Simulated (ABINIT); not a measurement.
**A GW chain in ABINIT: Al2O3 (R-3)**

Aim: the G0W0 gap of Al2O3 (R-3) on LDA, step by step.

Program: ABINIT 10.8.3. Level of theory: LDA and many-body steps on it, plane waves. Results are calculated unless marked as measured.

Report form: the programs' logs are mostly left out.

### 1. Starting point

It takes space group R-3 (No. 148, trigonal). Conventional cell: a = 4.798 Å, b = 4.798 Å, c = 13.388 Å, α = 90.00°, β = 90.00°, γ = 120.00°. Nearest to Al lie 6 O at 1.91 Å. Al has 6 O at 1.92 Å nearest. Nearest to Al lie 6 O at 1.83 to 2.00 Å. Nearest to O lie 4 Al at 1.83 to 2.00 Å. Farther neighbours and most contacts between anions are not listed.

The cell and positions are those that the Materials Project relaxed with its own functionals (PBE, PBE+U or r2SCAN), kept fixed. This is not the form that Al2O3 usually takes at ambient conditions.

### 2. Ground state

This step: ABINIT 10.8.3; DFT, LDA, plane waves, norm-conserving pseudopotentials.

The ground-state density comes first.

run.abi reads:

```
acell 3*1.0 Angstrom
rprim 
  2.398800013908 1.384947833785 4.462708699993
  -2.398800013908 1.384947833785 4.462708699993
  0.000000000000 -2.769895667501 4.462708700014
ntypat 2
znucl 13 8
natom 10
typat 1 1 1 1 2 2 2 2 2 2
xred 
  0.000000000000 0.000000000000 0.000000000000
  0.500000000000 0.500000000000 0.500000000000
  0.693198150000 0.693198150000 0.693198150000
  0.306801850000 0.306801850000 0.306801850000
  0.396037710000 0.107972520000 0.720361470000
  0.892027480000 0.279638530000 0.603962290000
  0.279638530000 0.603962290000 0.892027480000
  0.720361470000 0.396037710000 0.107972520000
  0.107972520000 0.720361470000 0.396037710000
  0.603962290000 0.892027480000 0.279638530000
pp_dirpath "pseudos"
pseudos "Al.upf, O.upf"
ecut 36
ngkpt 6 6 6
nshiftk 1
shiftk 0 0 0
kptopt 1
chksymbreak 0
nband 33
occopt 1
tolvrs 1e-10
nstep 60
prtwf 0
indata_prefix "in"
outdata_prefix "out"
tmpdata_prefix "tmp"
```

The run is started by

```sh
OMP_NUM_THREADS=1 mpirun -n 4 abinit run.abi > log
```

It took 1.8 min on 4 MPI ranks of Arm Neoverse V2, shared host; peak memory 0.5 GiB; 7.4 min of CPU time.

This step gave:

```yaml
total_energy: -2970.7020 eV
gap: 6.028 eV
k_of_the_valence_top: 0.1667, 0.1667, 0.1667
k_of_the_conduction_bottom: 0, 0, 0
least_direct_gap: 6.045 eV
pressure: -6.969 GPa
```

The gap is indirect, with the least direct gap 0.017 eV higher.

The cutoff was set for levels, not for stress, so the pressure can be off by some GPa.

### 3. Bands along the symmetry lines

Levels along a band path, at the cheap level, show where the edges lie and whether the meshes to come will hold them.

Changes to run.abi since step 2:

```diff
@@ -23,12 +23,45 @@
 ecut 36
-ngkpt 6 6 6
-nshiftk 1
-shiftk 0 0 0
-kptopt 1
-chksymbreak 0
-nband 33
-occopt 1
-tolvrs 1e-10
-nstep 60
+iscf -2
+irdden 1
+kptopt 0
+nkpt 31
+kpt 
+  0.00000000 0.00000000 0.00000000
+  -0.12500000 -0.12500000 -0.12500000
+  -0.25000000 -0.25000000 -0.25000000
+  -0.37500000 -0.37500000 -0.37500000
+  -0.50000000 -0.50000000 -0.50000000
+  -0.43271827 -0.56728173 -0.50000000
+  -0.36543655 -0.63456345 -0.50000000
+  -0.29815482 -0.70184518 -0.50000000
+  -0.23087309 -0.76912691 -0.50000000
+  0.23087309 -0.50000000 -0.23087309
+  0.17315482 -0.50000000 -0.17315482
+  0.11543655 -0.50000000 -0.11543655
+  0.05771827 -0.50000000 -0.05771827
+  0.00000000 -0.50000000 0.00000000
+  0.00000000 -0.37500000 0.00000000
+  0.00000000 -0.25000000 0.00000000
+  0.00000000 -0.12500000 0.00000000
+  0.00000000 0.00000000 0.00000000
+  0.09135914 -0.09135914 0.00000000
+  0.18271828 -0.18271828 0.00000000
+  0.27407741 -0.27407741 0.00000000
+  0.36543655 -0.36543655 -0.00000000
+  0.00000000 -0.63456345 -0.36543655
+  0.00000000 -0.60092259 -0.39907741
+  0.00000000 -0.56728172 -0.43271828
+  0.00000000 -0.53364086 -0.46635914
+  0.00000000 -0.50000000 -0.50000000
+  0.00000000 -0.37500000 -0.37500000
+  0.00000000 -0.25000000 -0.25000000
+  0.00000000 -0.12500000 -0.12500000
+  0.00000000 0.00000000 0.00000000
+istwfk *1
+nband 38
+nbdbuf 9
+tolwfr 1e-07
+nstep 50
 prtwf 0
+prtvol 0
 indata_prefix "in"
```

Run time: 46 s. Hardware: 4 MPI ranks; peak memory 0.41 GiB.

Numbers from this step:

```
gap                        : 6.023 eV
k of the valence top       : 0.0914, -0.0914, 0
k of the conduction bottom : 0, 0, 0
least direct gap           : 6.045 eV
```

The gap is 6.023 eV, −0.005 eV from the run before at this level.

Electronic bands along the path, in eV, zero at the top of the highest filled band:

```tsv
point	band 21	band 22	band 23	band 24	band 25	band 26	band 27	band 28
Γ	-0.78	-0.05	-0.02	-0.02	6.02	8.87	10.65	11.52
halfway	-0.78	-0.78	-0.01	-0.01	6.90	8.77	10.42	11.42
T	-0.81	-0.81	-0.07	-0.07	8.20	8.24	10.33	11.30
halfway	-1.12	-0.93	-0.48	-0.19	8.83	8.96	10.23	10.80
H2	-0.86	-0.79	-0.52	-0.30	9.04	9.32	9.69	10.10
jump to H0	-0.86	-0.79	-0.52	-0.30	9.04	9.32	9.69	10.10
halfway	-0.85	-0.73	-0.31	-0.25	8.82	9.07	9.45	9.84
L	-1.00	-0.89	-0.23	-0.22	8.99	9.12	9.34	9.52
halfway	-0.89	-0.48	-0.12	-0.06	7.20	9.60	9.84	10.60
Γ	-0.78	-0.05	-0.02	-0.02	6.02	8.87	10.65	11.52
halfway	-0.90	-0.57	-0.11	-0.06	7.59	9.39	9.83	10.40
S0	-0.86	-0.72	-0.44	-0.31	8.81	9.32	9.59	9.99
jump to S2	-0.86	-0.72	-0.44	-0.31	8.81	9.32	9.59	9.99
halfway	-0.87	-0.70	-0.52	-0.34	9.00	9.29	9.83	10.03
F	-0.89	-0.77	-0.44	-0.39	9.18	9.19	9.82	10.22
halfway	-0.81	-0.58	-0.23	-0.12	7.44	9.57	9.87	10.71
Γ	-0.78	-0.05	-0.02	-0.02	6.02	8.87	10.65	11.52
```

### 4. Empty states on the mesh, 4×4×4 mesh, 376 bands

The sums over transitions need many empty states on a uniform mesh; this step solves for them.

run.abi reads:

```
acell 3*1.0 Angstrom
rprim 
  2.398800013908 1.384947833785 4.462708699993
  -2.398800013908 1.384947833785 4.462708699993
  0.000000000000 -2.769895667501 4.462708700014
ntypat 2
znucl 13 8
natom 10
typat 1 1 1 1 2 2 2 2 2 2
xred 
  0.000000000000 0.000000000000 0.000000000000
  0.500000000000 0.500000000000 0.500000000000
  0.693198150000 0.693198150000 0.693198150000
  0.306801850000 0.306801850000 0.306801850000
  0.396037710000 0.107972520000 0.720361470000
  0.892027480000 0.279638530000 0.603962290000
  0.279638530000 0.603962290000 0.892027480000
  0.720361470000 0.396037710000 0.107972520000
  0.107972520000 0.720361470000 0.396037710000
  0.603962290000 0.892027480000 0.279638530000
pp_dirpath "pseudos"
pseudos "Al.upf, O.upf"
ecut 36
ngkpt 4 4 4
nshiftk 1
shiftk 0 0 0
kptopt 1
chksymbreak 0
iscf -2
irdden 1
istwfk *1
nband 376
nbdbuf 34
tolwfr 1e-09
nstep 60
prtvol 0
indata_prefix "in"
outdata_prefix "out"
tmpdata_prefix "tmp"
```

The job ended after 9.8 min (4 MPI ranks; peak memory 0.86 GiB; 39 min of CPU time).

This step gave:

- gap: 6.033 eV
- k of the valence top: 0.25, 0.25, 0.25
- k of the conduction bottom: 0, 0, 0
- least direct gap: 6.045 eV
- k points computed: 14
- lowest point of the top converged band, above the valence top: 123.4578 eV

On this mesh the gap is 6.033 eV.

### 5. Screening, 4×4×4 mesh, 243 bands, screening to 157 eV

The RPA dielectric matrix is built and inverted for each q.

This step: RPA screening on LDA, plane waves, norm-conserving pseudopotentials.

Changes to run.abi since step 4:

```diff
@@ -28,10 +28,11 @@
 chksymbreak 0
-iscf -2
-irdden 1
 istwfk *1
-nband 376
-nbdbuf 34
-tolwfr 1e-09
-nstep 60
-prtvol 0
+occopt 1
+irdwfk 1
+optdriver 3
+nband 243
+ecuteps 5.77
+inclvkb 2
+awtr 1
+symchi 1
 indata_prefix "in"
```

Wall time 21 min (4 MPI ranks); peak memory 5.2 GiB.

This step gave:

```
ε∞ with local fields, on this mesh, along the program's q direction : 2.973
the same without local fields                                       : 3.240
plasma frequency                                                    : 27.28 eV
plane waves in the screening matrix                                 : 399
```

Local fields lower ε∞ by 8 %.

### 6. Self-energy, 4×4×4 mesh, 243 bands, screening to 157 eV

The self-energy is evaluated for the states that the input lists, and the levels follow from it, in one-shot runs by the linearised quasiparticle equation.

This step: G0W0 on LDA, plane waves, norm-conserving pseudopotentials.

Changes to run.abi since step 5:

```diff
@@ -31,8 +31,23 @@
 irdwfk 1
-optdriver 3
+optdriver 4
 nband 243
+gwcalctyp 0
+ecutsigx 36
+symsigma 1
+nkptgw 5
+kptgw 
+  0.2500000000 0.2500000000 0.2500000000
+  0.0000000000 0.0000000000 0.0000000000
+  0.5000000000 0.0000000000 0.0000000000
+  0.5000000000 0.5000000000 0.0000000000
+  0.5000000000 0.5000000000 0.5000000000
+bdgw 
+  23 26
+  23 26
+  23 26
+  23 26
+  23 26
 ecuteps 5.77
-inclvkb 2
-awtr 1
-symchi 1
+irdscr 1
+ppmodel 1
 indata_prefix "in"
```

Run time: 3.4 min. Hardware: 4 MPI ranks; peak memory 4.6 GiB.

Numbers from this step:

- G0W0 gap on the mesh: 8.61 eV
- starting gap on the mesh: 6.033 eV
- k of the valence top: 0.25, 0.25, 0.25
- k of the conduction bottom: 0, 0, 0
- Z at the valence top: 0.812
- Z at the conduction bottom: 0.852
- least direct G0W0 gap on the computed points: 8.617 eV

The gap on the mesh goes from 6.03 eV to 8.61 eV, a correction of +2.58 eV.

Limits: finite bands, cutoff and mesh. v1 is the top filled band, c1 the lowest empty one. Levels before and after the correction, in eV, zero at the valence-band top of each column:

```tsv
	conduction bottom	valence top
Kohn-Sham	6.03	0.00
G0W0	8.61	0.00
```

```tsv
	level	energy (eV)
Kohn-Sham	(0.25 0.25 0.25) v2-v1	0.000
Kohn-Sham	(0.25 0.25 0.25) c1	6.913
Kohn-Sham	(0.25 0.25 0.25) c2	8.777
Kohn-Sham	Γ v2-v1	-0.011
Kohn-Sham	Γ c1	6.033
Kohn-Sham	Γ c2	8.880
G0W0	(0.25 0.25 0.25) v2-v1	0.000
G0W0	(0.25 0.25 0.25) c1	9.586
G0W0	(0.25 0.25 0.25) c2	11.503
G0W0	Γ v2-v1	-0.007
G0W0	Γ c1	8.610
G0W0	Γ c2	11.621
```

### 7. Where the time went

Times are wall times on 4 MPI ranks of Arm Neoverse V2, shared host, good to a factor of about two.

```tsv
step	time	share	memory (GiB)
ground state	1.8 min	5 %	0.5
bands along the symmetry lines	46 s	2 %	0.41
empty states on the mesh	9.8 min	26 %	0.86
screening	21 min	57 %	5.2
self-energy	3.4 min	9 %	4.6
```

### 8. Results

```
LDA gap              : 6.02 eV, indirect (only 22 meV under the direct gap)
G0W0 gap on the mesh : 8.61 eV
GW settings          : 4×4×4 mesh, 243 bands, screening to 157 eV, Godby-Needs plasmon pole
known limits         : not at the basis limit
```

**Reading.** G0W0 moves the gap on the mesh from 6.03 eV to 8.61 eV (+2.58 eV), with Z of 0.81 and 0.85 at the edges. Local fields lower the RPA ε∞ on this mesh from 3.24 to 2.97. The dearest step here is «screening». Bands and cutoff are finite, so the gap is not at the basis limit. The miss can reach some tenths of an eV and take either sign; the mesh is an error of its own.

[Paths, hosts, dates, memory and timing lines, banners, echoed tables and standing remarks are left out of the program output.]

[Logs are printed without paths, hosts, clocks, repeated set-up lines and the standing remarks that a program may print on its own settings, such as how far it seeks lower states.]

[Runs of the session that timed out or met a known fault of the program may be left out.]

[Hosts, paths, dates, database ids (printed as entryN), source tags and the programs' standing remarks are cut or masked in the printed files.]

[G0W0 gaps are taken among the corrected bands and points alone; a level outside them can change the order at an edge.]

[Where the unnamed code stands beside ABINIT at settings called matched, ABINIT's density can come from a denser mesh and the files from another edition; pairs whose starting gaps differed by over 0.03 eV were left out, so agreement reads better than it is.]
